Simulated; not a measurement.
# ScTaPb2O6: unfolded bands

How much of the parent's band structure survives the superstructure in ScTaPb2O6? Spin–orbit coupling is left out of the bands unless a step names it.

Program: an electronic-structure code. Level of theory: DFT, r2SCAN, plane-wave PAW, default files, scalar-relativistic. Results are calculated unless marked as measured.

## Step 1: The starting structure

The structure is cubic, space group Fm-3m (No. 225). The conventional cell has a = 8.211 Å, b = 8.211 Å, c = 8.211 Å, α = 90.00°, β = 90.00°, γ = 90.00°. Nearest to Pb lie 12 O at 2.90 Å. Nearest to Ta lie 6 O at 2.00 Å. Sc has 6 O at 2.10 Å nearest. Nearest to O lie 1 Ta at 2.00 Å and 1 Sc at 2.10 Å. Farther neighbours and most contacts between anions are not listed.

As a file:

```cif
data_structure
_symmetry_space_group_name_H-M 'P 1'
_symmetry_Int_Tables_number 1
_cell_length_a 5.8057
_cell_length_b 5.8057
_cell_length_c 5.8057
_cell_angle_alpha 60.000
_cell_angle_beta 60.000
_cell_angle_gamma 60.000
_cell_volume 138.37
loop_
_atom_site_label
_atom_site_type_symbol
_atom_site_fract_x
_atom_site_fract_y
_atom_site_fract_z
_atom_site_occupancy
Pb1 Pb 0.75000 0.75000 0.75000 1
Pb2 Pb 0.25000 0.25000 0.25000 1
Ta3 Ta 0.50000 0.50000 0.50000 1
Sc4 Sc 0.00000 0.00000 0.00000 1
O5 O 0.74382 0.25618 0.25618 1
O6 O 0.25618 0.74382 0.74382 1
O7 O 0.25618 0.74382 0.25618 1
O8 O 0.74382 0.25618 0.74382 1
O9 O 0.74382 0.74382 0.25618 1
O10 O 0.25618 0.25618 0.74382 1
```

## Step 2: Unfolding onto the small cell

The supercell folds the bands of 2 small cells together. Projecting each state on the small cell's wave vectors undoes that and gives the initial-state part of what angle-resolved photoemission maps, without matrix elements.

The input, input.yaml:

```yaml
crystal:
  lattice:
    - [0.0, 4.105256, 4.105256]
    - [4.105256, 0.0, 4.105256]
    - [4.105256, 4.105256, 0.0]
  atoms:
    - { symbol: Pb, position: [0.75, 0.75, 0.75] }
    - { symbol: Pb, position: [0.25, 0.25, 0.25] }
    - { symbol: Ta, position: [0.5, 0.5, 0.5] }
    - { symbol: Sc, position: [0.0, 0.0, 0.0] }
    - { symbol: O, position: [0.74382, 0.25618, 0.25618] }
    - { symbol: O, position: [0.25618, 0.74382, 0.74382] }
    - { symbol: O, position: [0.25618, 0.74382, 0.25618] }
    - { symbol: O, position: [0.74382, 0.25618, 0.74382] }
    - { symbol: O, position: [0.74382, 0.74382, 0.25618] }
    - { symbol: O, position: [0.25618, 0.25618, 0.74382] }
kpoints:
  mp_grid: { grid: [6, 6, 6] }
  band_path:
    path:
      - [[0.0, 0.0, 0.0], [0.5, 0.0, 0.5], [0.625, 0.25, 0.625]]
      - [[0.375, 0.375, 0.75], [0.0, 0.0, 0.0], [0.5, 0.5, 0.5], [0.5, 0.25, 0.75], [0.5, 0.0, 0.5]]
    npoints: 8
scf:
  occupations: { method: fermi_dirac, width: 0.02 }
  n_extra_bands: 10
hamiltonian:
  xc: r2scan
  pseudopotentials: { kind: paw }
output:
  forces: true
  stress: true
  dos:
    projected: true
    de: 0.05
    e_range: [-30, 12]
    nscf_kmesh: { grid: [8, 8, 8] }
  fatbands: true
  eigenstates:
    kpoints:
      - [0.0, 0.0, 0.0]
      - [0.0625, 0.0, 0.0625]
      - [0.125, 0.0, 0.125]
      - [0.1875, 0.0, 0.1875]
      - [0.25, 0.0, 0.25]
      - [0.3125, 0.0, 0.3125]
      # [... 45 more points ...]
      - [-0.375, -0.375, 0.0]
      - [-0.4375, -0.4375, 0.0]
    e_range: [-12.0, 8.0]
    unfold: { supercell_matrix: [[0, 1, 1], [1, 0, 1], [1, 1, 0]] }
  write_density: true
  write_potential: true
  elf: true
  volumetric_format: npy
```

On the command line:

```console
$ dft run input.yaml --threads 2 --pin off --max-ram 6144MiB --backend cpu --events-out ev --progress --plain --runs-dir out
```

Numbers of over 12 decimals in the logs are rounded to 6 here.

The program printed:

```text
scf.n_extra_bands = 10 over 44 filled bands (N_el = 88.0): the run solves 54 bands
Engine: dft, aarch64-unknown-linux-gnu
Pseudopotentials: kind: paw
Pseudopotential: Pb, paw, valence charge 14, recommended cutoff 500 eV (meta_gga), Pb.paw
Pseudopotential: Ta, paw, valence charge 13, recommended cutoff 500 eV (meta_gga), Ta.paw
Pseudopotential: Sc, paw, valence charge 11, recommended cutoff 500 eV (meta_gga), Sc.paw
Pseudopotential: O, paw, valence charge 6, recommended cutoff 500 eV (meta_gga), O.paw
Functional definition: r2SCAN
  parameter k0 = 0.174
  parameter k1 = 0.065
  parameter a1 = 4.9479
  exchange = r2scan_x(k0 = k0, k1 = k1, a1 = a1)
  correlation = r2scan_c
Crystal: 10 atoms, lattice volume = 138.373 Å³
Basis set: ecut = 500 eV, 3527 PW (Γ), exchange–correlation on 180×180×180 points (64 copies of the dense FFT grid, shifted against one another)
Bands: 54, of which v1, the nominal top of the filled ones, is band 44 counted from 1 (43 counted from 0)
Symmetry: 48 space group operations
Space group: Fm-3m (ITA 225), of the structure as read, at distance tolerance 5.2e-5 Å
k-points: 16 of 216
Non-local potential: Pb, projectors of the file, l = 0: 2, l = 1: 2, l = 2: 2, l = 3: 2
Non-local potential: Ta, projectors of the file, l = 0: 3, l = 1: 2, l = 2: 2, l = 3: 1
Non-local potential: Sc, projectors of the file, l = 0: 3, l = 1: 2, l = 2: 3, l = 3: 1
Non-local potential: O, projectors of the file, l = 0: 2, l = 1: 2, l = 2: 1
PAW form: soft (Blöchl's): semilocal exchange-correlation on the pseudo side does not see the compensation charge
PAW frozen core: Pb, regenerated for the run's functional (the file was generated under x = pbe(κ = 0.804, μ = 0.219515), c = pbe(β = 0.066725))
PAW frozen core: Ta, regenerated for the run's functional (the file was generated under x = pbe(κ = 0.804, μ = 0.219515), c = pbe(β = 0.066725))
PAW frozen core: Sc, regenerated for the run's functional (the file was generated under x = pbe(κ = 0.804, μ = 0.219515), c = pbe(β = 0.066725))
PAW frozen core: O, regenerated for the run's functional (the file was generated under x = pbe(κ = 0.804, μ = 0.219515), c = pbe(β = 0.066725))
PAW one-centre angular grid: Pb, 590 points (default); XC on 160 Gauss nodes
PAW one-centre angular grid: Ta, 590 points (default); XC on 160 Gauss nodes
PAW one-centre angular grid: Sc, 590 points (default); XC on 160 Gauss nodes
PAW one-centre angular grid: O, 302 points (default); XC on 160 Gauss nodes
Initial density: superposition of atomic densities (neutral atoms: chi_scale 0, normalization atom), corrected by the library's trained network
Initial wavefunctions: pseudopotential atomic-orbital guess
Functional: x = r2scan, c = r2scan; τ floored in thin density (d = 2e-4 eV/Å³)
SCF iter   1: F=—  HF=-39348.100094 eV  |F-HF|=—  |Δ(HF+E_count)|=         —  Δρ=1.21e-2  dr2=2.26e-1  dr2_τ=4.18e-1  ethr=1.77e-3  ⟨swp⟩=6.1  Hψ=3393  notcnv=0
preconditioner: auto → Resta (q_TF=auto, 2.530 Å⁻¹)  ε∞=4.2  [insulator: Δε(μ)=3.187 eV  Ē_g=15.652 eV  σ=0.020 eV  W_gap=1.00  n_scr=26 (ndim 8)  ℏωp=27.9 eV  f_vac=0.000  D(μ)=0.00/eV (n_scr^D=0)  ε∞_Penn≈4.2]
SCF iter   2: F=—  HF=-39348.203517 eV  |F-HF|=—  |Δ(HF+E_count)|=   1.03e-1  Δρ=5.45e-3  dr2=1.97e-2  dr2_τ=7.75e-3  ethr=2.57e-4  ⟨swp⟩=2.2  Hψ=1684  notcnv=0  defer=63
SCF iter   3: F=—  HF=-39348.201821 eV  |F-HF|=—  |Δ(HF+E_count)|=   1.70e-3  Δρ=2.26e-3  dr2=5.25e-3  dr2_τ=4.01e-4  ethr=2.24e-5  ⟨swp⟩=2.5  Hψ=1340  notcnv=0  defer=63
SCF iter   4: F=—  HF=-39348.201198 eV  |F-HF|=—  |Δ(HF+E_count)|=   6.23e-4  Δρ=5.27e-4  dr2=2.56e-4  dr2_τ=5.54e-5  ethr=5.97e-6  ⟨swp⟩=2.0  Hψ=1202  notcnv=0  defer=63
SCF iter   5: F=—  HF=-39348.201223 eV  |F-HF|=—  |Δ(HF+E_count)|=   2.49e-5  Δρ=1.13e-4  dr2=1.63e-5  dr2_τ=1.97e-6  ethr=2.91e-7  ⟨swp⟩=2.0  Hψ=1094  notcnv=0  defer=63
SCF iter   6: F=—  HF=-39348.201358 eV  |F-HF|=—  |Δ(HF+E_count)|=   1.35e-4  Δρ=2.77e-5  dr2=1.01e-6  dr2_τ=1.09e-7  ethr=1.85e-8  ⟨swp⟩=2.0  Hψ=1381  notcnv=0  defer=63
SCF iter   7: F=-39348.201358 eV  HF=-39348.201358 eV  |F-HF|=6.86e-9  |Δ(HF+E_count)|=   1.72e-7  Δρ=4.10e-6  dr2=1.79e-8  dr2_τ=1.13e-9  ethr=1.14e-10  ⟨swp⟩=15.2  Hψ=6578  notcnv=0
SCF 1 converged in 7 iterations: F = -39348.201358 eV  dr2 = 1.79e-8
  greatest PAW one-centre occupation: 0.998 electrons in one spin orbital (limit 2), on the Sc atom at site 3 (counted from 0), in its partial waves of l = 0
NSCF: frozen V_eff on 50 k-points
NSCF: frozen V_eff on 29 k-points
[...]
SCF converged after 7 iterations
Free energy (F): -39348.201358 eV
Harris-Foulkes:  -39348.201358 eV  (|F-HF|=6.86e-9)
Internal energy: -39348.201358 eV  (E = F + TS)
E sigma→0 (E₀):  -39348.201358 eV
Fermi energy:    10.815019 eV
--- Per-component energies (eV) ---
  E_band       = -424.746933
  E_kinetic    = 2250.887365
  E_local      = -5183.049019  (includes V_loc(G=0)·N_el)
  E_nonlocal   = 1076.009306
  E_hartree    = 1885.925631
  E_xc         = -1166.222586
  E_vxc        = -1292.646963  (∫ρ·V_xc dr)
  E_paw        = -31202.127764  (= ΣΔE_a)
  E_vpaw       = -1129.896995  (= ΣTr[D̂ρ^β])
  E_aug_tail   = 0.006369  (compensation charges beyond the density's cutoff)
  E_vtau       = 82.088563  (kinetic-family band-sum trace: ∫τ·v_τ [+ j·A + Jᵃ·Aᵃ] dr)
  E_ewald      = -7010.375248
  E_core_change = 0.744587  (= ΣΔE_core)
  E_smearing   = -0.000000  (= −TS)
  E_closure    = 0.000000  (closes the sum)
  Σ components = -39348.201358   (vs F -39348.201358, Δ=0.00e0)
--- Forces (eV/Å), atoms counted from 1 ---
  atom   1  Pb    -0.00000000    -0.00000000     0.00000000
  atom   2  Pb     0.00000000     0.00000000     0.00000000
  atom   3  Ta     0.00000000     0.00000000    -0.00000000
  atom   4  Sc     0.00000000    -0.00000000    -0.00000000
  atom   5  O      0.25255754     0.00000000     0.00000000
  atom   6  O     -0.25255754    -0.00000000    -0.00000000
  atom   7  O     -0.00000000     0.25255754    -0.00000000
  atom   8  O     -0.00000000    -0.25255754     0.00000000
  atom   9  O     -0.00000000    -0.00000000    -0.25255754
  atom  10  O      0.00000000     0.00000000     0.25255754
  max |Σ_I F_I| component: 5.55e-17 eV/Å
--- Stress (GPa, compression-positive) ---
       -5.029426      -0.000000       0.000000
        0.000000      -5.029426       0.000000
        0.000000       0.000000      -5.029426
  P = ⅓ Tr σ = -5.0294 GPa (-50.294 kbar)
--- Band table (eV; the first three rows and the last of 16) ---
  k-point 0: bands = [... 40 lower, 8.6548, 9.2308, 9.2308, 9.2308, 12.9910, 12.9910, 12.9910, 15.5674, ... 6 higher]
  k-point 1: bands = [... 40 lower, 8.5045, 9.1225, 9.1225, 9.1577, 13.1786, 13.2549, 13.2549, 14.9213, ... 6 higher]
  k-point 2: bands = [... 40 lower, 8.4314, 8.8330, 8.8330, 8.9676, 13.2548, 13.8375, 13.8375, 13.8652, ... 6 higher]
  k-point 15: bands = [... 40 lower, 8.4190, 8.5138, 9.0081, 9.0469, 12.8951, 13.6628, 13.9187, 14.5017, ... 6 higher]
```

Wall time 48 s (2 threads of Arm Neoverse V1, shared host); peak memory 0.9 GiB; 95 s of CPU time.

Numbers from this step:

```
free energy                                    : -39348.2014 eV
Fermi energy                                   : 10.82 eV
symmetry operations                            : 48
pressure                                       : -5.029 GPa
gap on the k-mesh                              : 3.053 eV
zero of energy                                 : valence-band maximum
share of occupied states in no projected shell : 0.0042 of the occupied states in the window
gap on the path                                : 3.053 eV
least direct gap on the path                   : 3.053 eV
valence top on path                            : 0 eV
```

A(k,E), total over k along the path and E. Zero: valence-band maximum.

Ten even steps from '0' (0.01 eV⁻¹) to '9' (4.49 eV⁻¹), each cell a mean:
```
020112222243201454455332245443
012333577753100231100223311357
014101322234101421100132100122
542322100001455221100012210000
100121000000010000000000100000
000000000000000000000000000000
000000000000000000000000000000
000000000000000000000000000000
111232122211111012455421255322
987655421256899775211356521331
356544556545534521000024410036
123444455554211342000134410144
654233432334565453200233310223
112211232332111136645652135653
000111112100000002588521167522
000000000000000000021000011000
210000000000121000122000012000
001221110111000122100111100110
000000011100000000000000000001
000000000000000000000000000000
000000000000000000000000000000
000000000000000000000000000000
```
Columns: k along the path (Å⁻¹) from 0 to 5.79 (not evenly spaced); rows upwards: E (eV) from -10.2 to 6.39.

Electronic bands along the path, in eV, zero at the valence-band maximum; v1 is the highest filled band, c1 the lowest empty one:

```tsv
point	v4	v3	v2	v1	c1	c2	c3	c4
Γ	-0.63	-0.05	-0.05	-0.05	3.71	3.71	3.71	6.29
halfway	-0.69	-0.55	-0.55	-0.04	3.77	4.54	4.54	4.94
X	-0.63	-0.63	-0.02	0.00	3.05	3.93	5.12	5.14
halfway	-0.83	-0.69	-0.09	-0.08	3.22	4.07	5.00	5.18
U	-0.88	-0.80	-0.35	-0.24	3.56	4.51	4.70	5.13
jump to K	-0.88	-0.80	-0.35	-0.24	3.56	4.51	4.70	5.13
halfway	-0.70	-0.46	-0.42	-0.25	4.18	4.38	4.44	5.13
Γ	-0.63	-0.05	-0.05	-0.05	3.71	3.71	3.71	6.29
halfway	-0.89	-0.29	-0.29	-0.21	4.03	4.25	4.25	5.09
L	-0.73	-0.73	-0.68	-0.49	3.63	3.94	4.94	4.94
halfway	-0.79	-0.70	-0.54	-0.49	3.94	4.11	4.89	5.01
W	-0.69	-0.69	-0.42	-0.42	4.06	4.21	4.82	4.82
halfway	-1.01	-0.73	-0.16	-0.14	3.39	4.20	4.84	5.24
X	-0.63	-0.63	-0.02	0.00	3.05	3.93	5.12	5.14
```

Of the projections kept (Pb s, Pb p, Ta s, Ta d, Sc d, O s, O p, not projected), the largest for each band there; the rest of the weight can lie on other orbitals:

```tsv
point	v4	v3	v2	v1	c1	c2	c3	c4
Γ	O p 0.95	O p 0.99	O p 0.99	O p 0.99	Ta d 0.58	Ta d 0.58	Ta d 0.58	Pb p 0.63
X	O p 0.98	O p 0.98	O p 0.99	O p 0.80	Pb p 0.79	Ta d 0.52	Pb p 0.99	Pb p 0.68
U	O p 0.97	O p 0.96	O p 0.75	O p 0.99	Pb p 0.68	Ta d 0.42	Pb p 0.65	Ta d 0.39
K	O p 0.97	O p 0.96	O p 0.75	O p 0.99	Pb p 0.68	Ta d 0.42	Pb p 0.65	Ta d 0.39
Γ	O p 0.95	O p 0.99	O p 0.99	O p 0.99	Ta d 0.58	Ta d 0.58	Ta d 0.58	Pb p 0.63
L	O p 0.94	O p 0.94	O p 0.99	O p 0.99	Pb p 0.69	Pb p 0.78	Ta d 0.65	Ta d 0.65
```

Peaks of A(k,E) at the labelled points: for each region the eleven nearest the zero at most, each over 6 % of that point's highest, and the highest may be left out; weight and spread sum the levels within three half widths or 0.3 eV, so near peaks share levels. Peaks of the spectral function:

```tsv
point	weight on	E (eV)	A (1/eV)	weight near the peak	rms spread of levels (eV)
Γ	total	-6.07	1.589	0.974	0.002
Γ	total	-4.05	0.426	0.173	0.167
Γ	total	-2.99	4.808	2.955	0
Γ	total	-1.07	5.582	5.889	0.224
Γ	total	-0.65	5.503	5.918	0.23
Γ	total	3.71	4.15	2.586	0
Γ	total	6.31	0.71	0.299	0
X	total	-6.95	1.618	1.003	0.028
X	total	-4.49	0.945	1.05	0.226
X	total	-4.05	1.243	1.05	0.226
X	total	-3.01	2.386	1.364	0.084
X	total	-2.03	3.774	2.686	0.14
X	total	-1.31	2.363	1.738	0.22
X	total	-0.63	3.514	1.952	0
X	total	-0.01	1.985	0.994	0.002
X	total	3.05	1.708	0.996	0
X	total	3.93	1.558	0.884	0
X	total	5.43	2.663	2.162	0.195
M	total	-7.35	1.613	0.997	0.019
M	total	-4.47	1.4	1.95	0.201
M	total	-4.07	2.474	1.95	0.201
M	total	-2.99	1.634	2.636	0.248
M	total	-2.45	3.637	2.689	0.257
M	total	-1.71	4.18	3.315	0.157
M	total	-0.03	1.738	1.006	0.003
M	total	3.95	0.369	0.116	0
M	total	5.13	5.148	3.462	0.102
M	total	5.83	2.69	1.852	0.185
R	total	-5.75	1.858	1.026	0.053
R	total	-4.73	5.414	3.87	0.137
R	total	-4.09	3.824	2.827	0.164
R	total	-0.05	4.77	3.052	0.093
R	total	3.71	0.706	0.414	0
R	total	6.29	4.333	2.701	0
```

Edge weights, by row:

```tsv
state (among the solved points)	E (eV)	k1	k2	k3	weight
valence top	0	0	0.5	0	0.984
valence top	0	0.5	0	0.5	0.016
conduction bottom	3.053	0	0.5	0	0.996
```

The DOS has structure finer than the step of the table below, so its rows give means over 1 eV, whole bins alone (the curve runs from -24.1 to 5.81 eV). Peaks (eV: height): total -16.9: 22.5, -16.2: 121, -0.8: 20.3; O 2p -4.0: 8.14, -2.7: 8.80, -1.7: 9.01, -0.8: 18.2; Pb 6s -7.0: 7.22; Ta 5d -4.0: 1.87, 4.0: 2.07, 4.8: 2.88, 5.2: 2.49; Pb 6p 3.9: 2.69, 4.3: 3.71, 4.8: 2.65, 5.3: 3.42.

* holds the states left over by the projection beside any projected weight of its own, shared among the starred shells. Table of DOS by E, zero at the valence-band maximum; means over each step; 7 of 12 lines; values in states/eV/cell:

```tsv
E (eV)	total	O 2p	Pb 6s	Ta 5d	Pb 6p	Sc 3d	O 2s
-19	0	0	0	0	0	0	0
-18	3.02	0.0134	0.0131	0.114	0.128	0.0456	2.17
-17	8.98	0.0158	0.0231	0.387	0.188	0.170	6.97
-16	20.0	0.0293	0.00223	0.0337	0.0180	0.0223	0.985
-15	0	0	0	0	0	0	0
-14	0	0	0	0	0	0	0
-13	0	0	0	0	0	0	0
-12	0	0	0	0	0	0	0
-11	0	0	0	0	0	0	0
-10	0	0	0	0	0	0	0
-9	0	0	0	0	0	0	0
-8	0	0	0	0	0	0	0
-7	3.74	0.696	2.61	0.183	0.0458	0.0876	0.0876
-6	0.262	0.0288	0.202	0.00566	0.00355	0.00270	0.0112
-5	0.140	0.0835	9.0e-5	0.0245	0.0220	0.00717	2.7e-4
-4	7.70	5.34	0.0402	1.10	0.401	0.346	0.114
-3	6.86	5.04	0.172	0.609	0.608	0.204	0.0640
-2	7.25	5.82	0.329	0.262	0.254	0.357	0.0474
-1	10.7	9.55	0.353	0.117	0.238	0.202	0.0408
0	3.37	3.18	0.114	0.00581	0.0266	0.00773	0.00360
1	0	0	0	0	0	0	0
2	0	0	0	0	0	0	0
3	0.104	0.00644	5.6e-4	0.00257	0.0775	0.00168	0.0128
4	4.19	0.373	0.0235	1.17	1.83	0.540	0.177
5	6.33	1.08	0.0175	1.87	2.30	0.828	0.105
```

Simulated valence spectra by photon energy, shown to 13 eV, since a deeper line would dwarf them at some energies; the 100 % can be that line's tail at the edge; this run's widths, added to any smearing of the DOS itself: Gaussian 0.6 eV, Lorentzian 0.05 eV plus 0.08 an eV of depth. Intensity against binding energy, zero at the valence-band maximum; values in % of the maximum within 13 eV:

```tsv
binding energy (eV)	21.2 eV	150 eV	1486.7 eV	8047.8 eV	9251.7 eV
-1.0	1.38	1.45	4.37	2.83	2.55
-0.5	3.55	3.62	5.83	3.54	3.23
0.0	29.1	29.5	19.8	9.75	9.27
0.5	83.8	84.3	54.2	29.4	28.4
1.0	93.0	92.5	64.9	34.5	33.1
1.5	65.2	62.6	57.1	33.0	31.2
2.0	64.9	61.2	62.7	38.4	36.2
2.5	58.5	53.6	64.6	41.6	39.1
3.0	57.2	48.1	76.4	47.1	43.6
3.5	60.3	47.1	93.3	51.8	46.9
4.0	61.1	47.0	95.4	51.4	46.2
4.5	30.4	23.2	52.5	29.9	27.0
5.0	8.46	6.79	21.4	15.0	13.8
5.5	3.77	3.40	17.1	15.6	14.8
6.0	3.65	3.54	24.5	29.4	28.8
6.5	6.80	6.41	48.3	69.0	68.9
7.0	10.0	8.95	67.5	99.1	99.0
7.5	5.56	5.10	41.2	54.4	53.8
8.0	2.00	2.27	22.8	23.3	22.3
8.5	1.02	1.56	19.4	16.1	14.9
9.0	0.667	1.37	19.8	14.7	13.4
9.5	0.490	1.34	21.6	15.2	13.6
10.0	0.384	1.40	24.5	16.7	14.8
10.5	0.313	1.52	28.4	19.0	16.8
11.0	0.261	1.71	33.6	22.2	19.7
11.5	-	1.99	40.7	26.8	23.6
12.0	-	2.37	50.4	33.1	29.1
12.5	-	2.92	64.4	42.1	37.1
```

Maxima picked by a test of local sharpness, so broad peaks and shoulders can be missing; peaks within 0.45 eV of a curve's cut are left out. Valence peaks, by row:

```tsv
photon energy (eV)	binding energy (eV)	height (% of the maximum within 13 eV)	main shell	its share (%)
21.2	6.964	10.09	O 2p	49.14
21.2	3.814	64.67	O 2p	66.61
21.2	2.714	59.9	O 2p	79.35
21.2	1.814	66.44	O 2p	84.62
21.2	0.8138	100	O 2p	94.69
150	16.56	64.49	O 2s	52.07
150	6.964	9.028	O 2p	55.89
150	3.764	50.24	O 2p	87.52
150	1.814	62.88	O 2p	90.99
150	0.8138	100	O 2p	96.35
1487	16.16	1642	Pb 5d	94.57
1487	6.964	67.94	Pb 6s	62.7
1487	3.814	100	Ta 5d	60.42
1487	1.914	63.13	O 2p	35.77
1487	0.8638	67.13	O 2p	56.6
8048	16.16	1083	Pb 5d	97.27
8048	6.964	100	Pb 6s	86.55
8048	3.764	53.96	Ta 5d	55.87
8048	0.8138	35.99	Pb 6s	54.21
9252	16.16	951.3	Pb 5d	97.28
9252	6.964	100	Pb 6s	88.18
9252	3.764	48.64	Ta 5d	53.26
9252	0.8138	34.66	Pb 6s	57.36
```

The intensity has structure finer than the step of the table below, so its rows give means over 0.5 eV, whole bins alone (the curve runs from -24.1 to 1.41 eV). Peaks (eV: height): Ta L-beta5 -3.49: 100.0; Sc L-alpha -17.19: 21.6, -6.99: 18.7, -3.89: 86.9, -1.89: 99.7; O K -0.79: 99.6.

Shapes are the site's partial DOS without matrix elements, which overweights lines from ligand s bands. The intensity by emission energy less the core level's binding energy, zero at the valence-band maximum; means over each step; values in % of the unpolarised maximum:

```tsv
emission energy less the core level's binding energy (eV)	Ta L-beta5	Sc L-alpha	O K
-23.5	6.42	0.459	0.0339
-23.0	7.16	0.534	0.0360
-22.5	8.03	0.631	0.0383
-22.0	9.06	0.758	0.0410
-21.5	10.3	0.931	0.0441
-21.0	11.8	1.17	0.0478
-20.5	13.5	1.53	0.0525
-20.0	15.5	2.09	0.0586
-19.5	17.8	3.03	0.0675
-19.0	20.2	4.74	0.0817
-18.5	22.5	8.05	0.106
-18.0	24.4	13.6	0.140
-17.5	25.5	19.5	0.169
-17.0	25.7	20.8	0.192
-16.5	24.9	15.6	0.214
-16.0	23.5	10.1	0.208
-15.5	21.8	6.15	0.163
-15.0	20.2	3.79	0.135
-14.5	18.7	2.55	0.127
-14.0	17.5	1.87	0.128
-13.5	16.7	1.47	0.135
-13.0	16.3	1.22	0.145
-12.5	16.2	1.06	0.159
-12.0	16.5	0.969	0.177
-11.5	17.2	0.923	0.200
-11.0	18.2	0.918	0.229
-10.5	19.7	0.956	0.267
-10.0	21.6	1.05	0.317
-9.5	24.2	1.22	0.389
-9.0	27.3	1.54	0.499
-8.5	31.2	2.21	0.696
-8.0	35.9	3.97	1.16
-7.5	41.3	10.0	2.68
-7.0	47.5	17.4	4.93
-6.5	54.5	11.1	3.51
-6.0	62.7	6.22	2.38
-5.5	72.1	6.35	2.86
-5.0	82.0	11.8	5.73
-4.5	91.1	36.9	18.7
-4.0	97.6	79.4	38.6
-3.5	99.8	59.5	38.9
-3.0	97.3	57.7	40.7
-2.5	91.1	72.2	45.2
-2.0	82.4	94.5	52.7
-1.5	72.7	74.5	52.7
-1.0	62.7	60.3	82.7
-0.5	53.3	28.1	76.0
0.0	44.9	6.51	26.5
0.5	37.6	2.98	4.16
1.0	31.7	1.94	2.00
```

Electrostatic potential energy in the ac plane of the conventional cell at fractional y = 0.000, with atoms of Ta and Sc and O within 0.2 Å of it. With pseudopotentials it is smooth inside the atoms' cores, unlike the true potential.

Ten even steps from '0' (-56 eV) to '9' (15 eV), each cell a mean:
```
02687335851003774258840
46899778874336897689874
78999999987678999999988
89999999998679999999998
46999999995348999999985
14999999994137999999962
35999999996458999999974
68999999999889999999997
77899999998888999999987
34798779986457898789863
01585337862015885347730
01574126861004884136630
13687458974126896458741
56899999987668999999875
78999999999889999999988
57999999998679999999985
24999999995237999999973
25999999994137999999973
68999999997458999999997
89999999998789999999998
67899999986557899999986
14798547863114785469862
01686225751003763148740
```
Columns run along a (8.2 Å; values clipped at the 3rd and 97th percentile), rows up along c (8.2 Å), edges of the conventional cell, whose origin can differ from the input's. Atoms in or near the plane, at fractional coordinates: Ta at (0.50, 0.00), Ta at (0.00, 0.50), Sc at (0.00, 0.00), Sc at (0.50, 0.50), O at (0.26, 0.00), O at (0.76, 0.50), O at (0.74, 0.00), O at (0.24, 0.50), O at (0.50, 0.24), O at (0.00, 0.74), O at (0.00, 0.26), O at (0.50, 0.76).

(Continued in part 2 of 2.)

[Logs are printed without paths, hosts, clocks, repeated set-up lines and the standing remarks that a program may print on its own settings, such as how far it seeks lower states.]

[Hosts, paths, dates, database ids (printed as entryN), source tags and the programs' standing remarks are cut or masked in the printed files.]

[Maps of the electrostatic potential energy from the program leave out the sawtooth potential of an applied field or a dipole correction, so their vacuum need not be flat; work functions include it.]
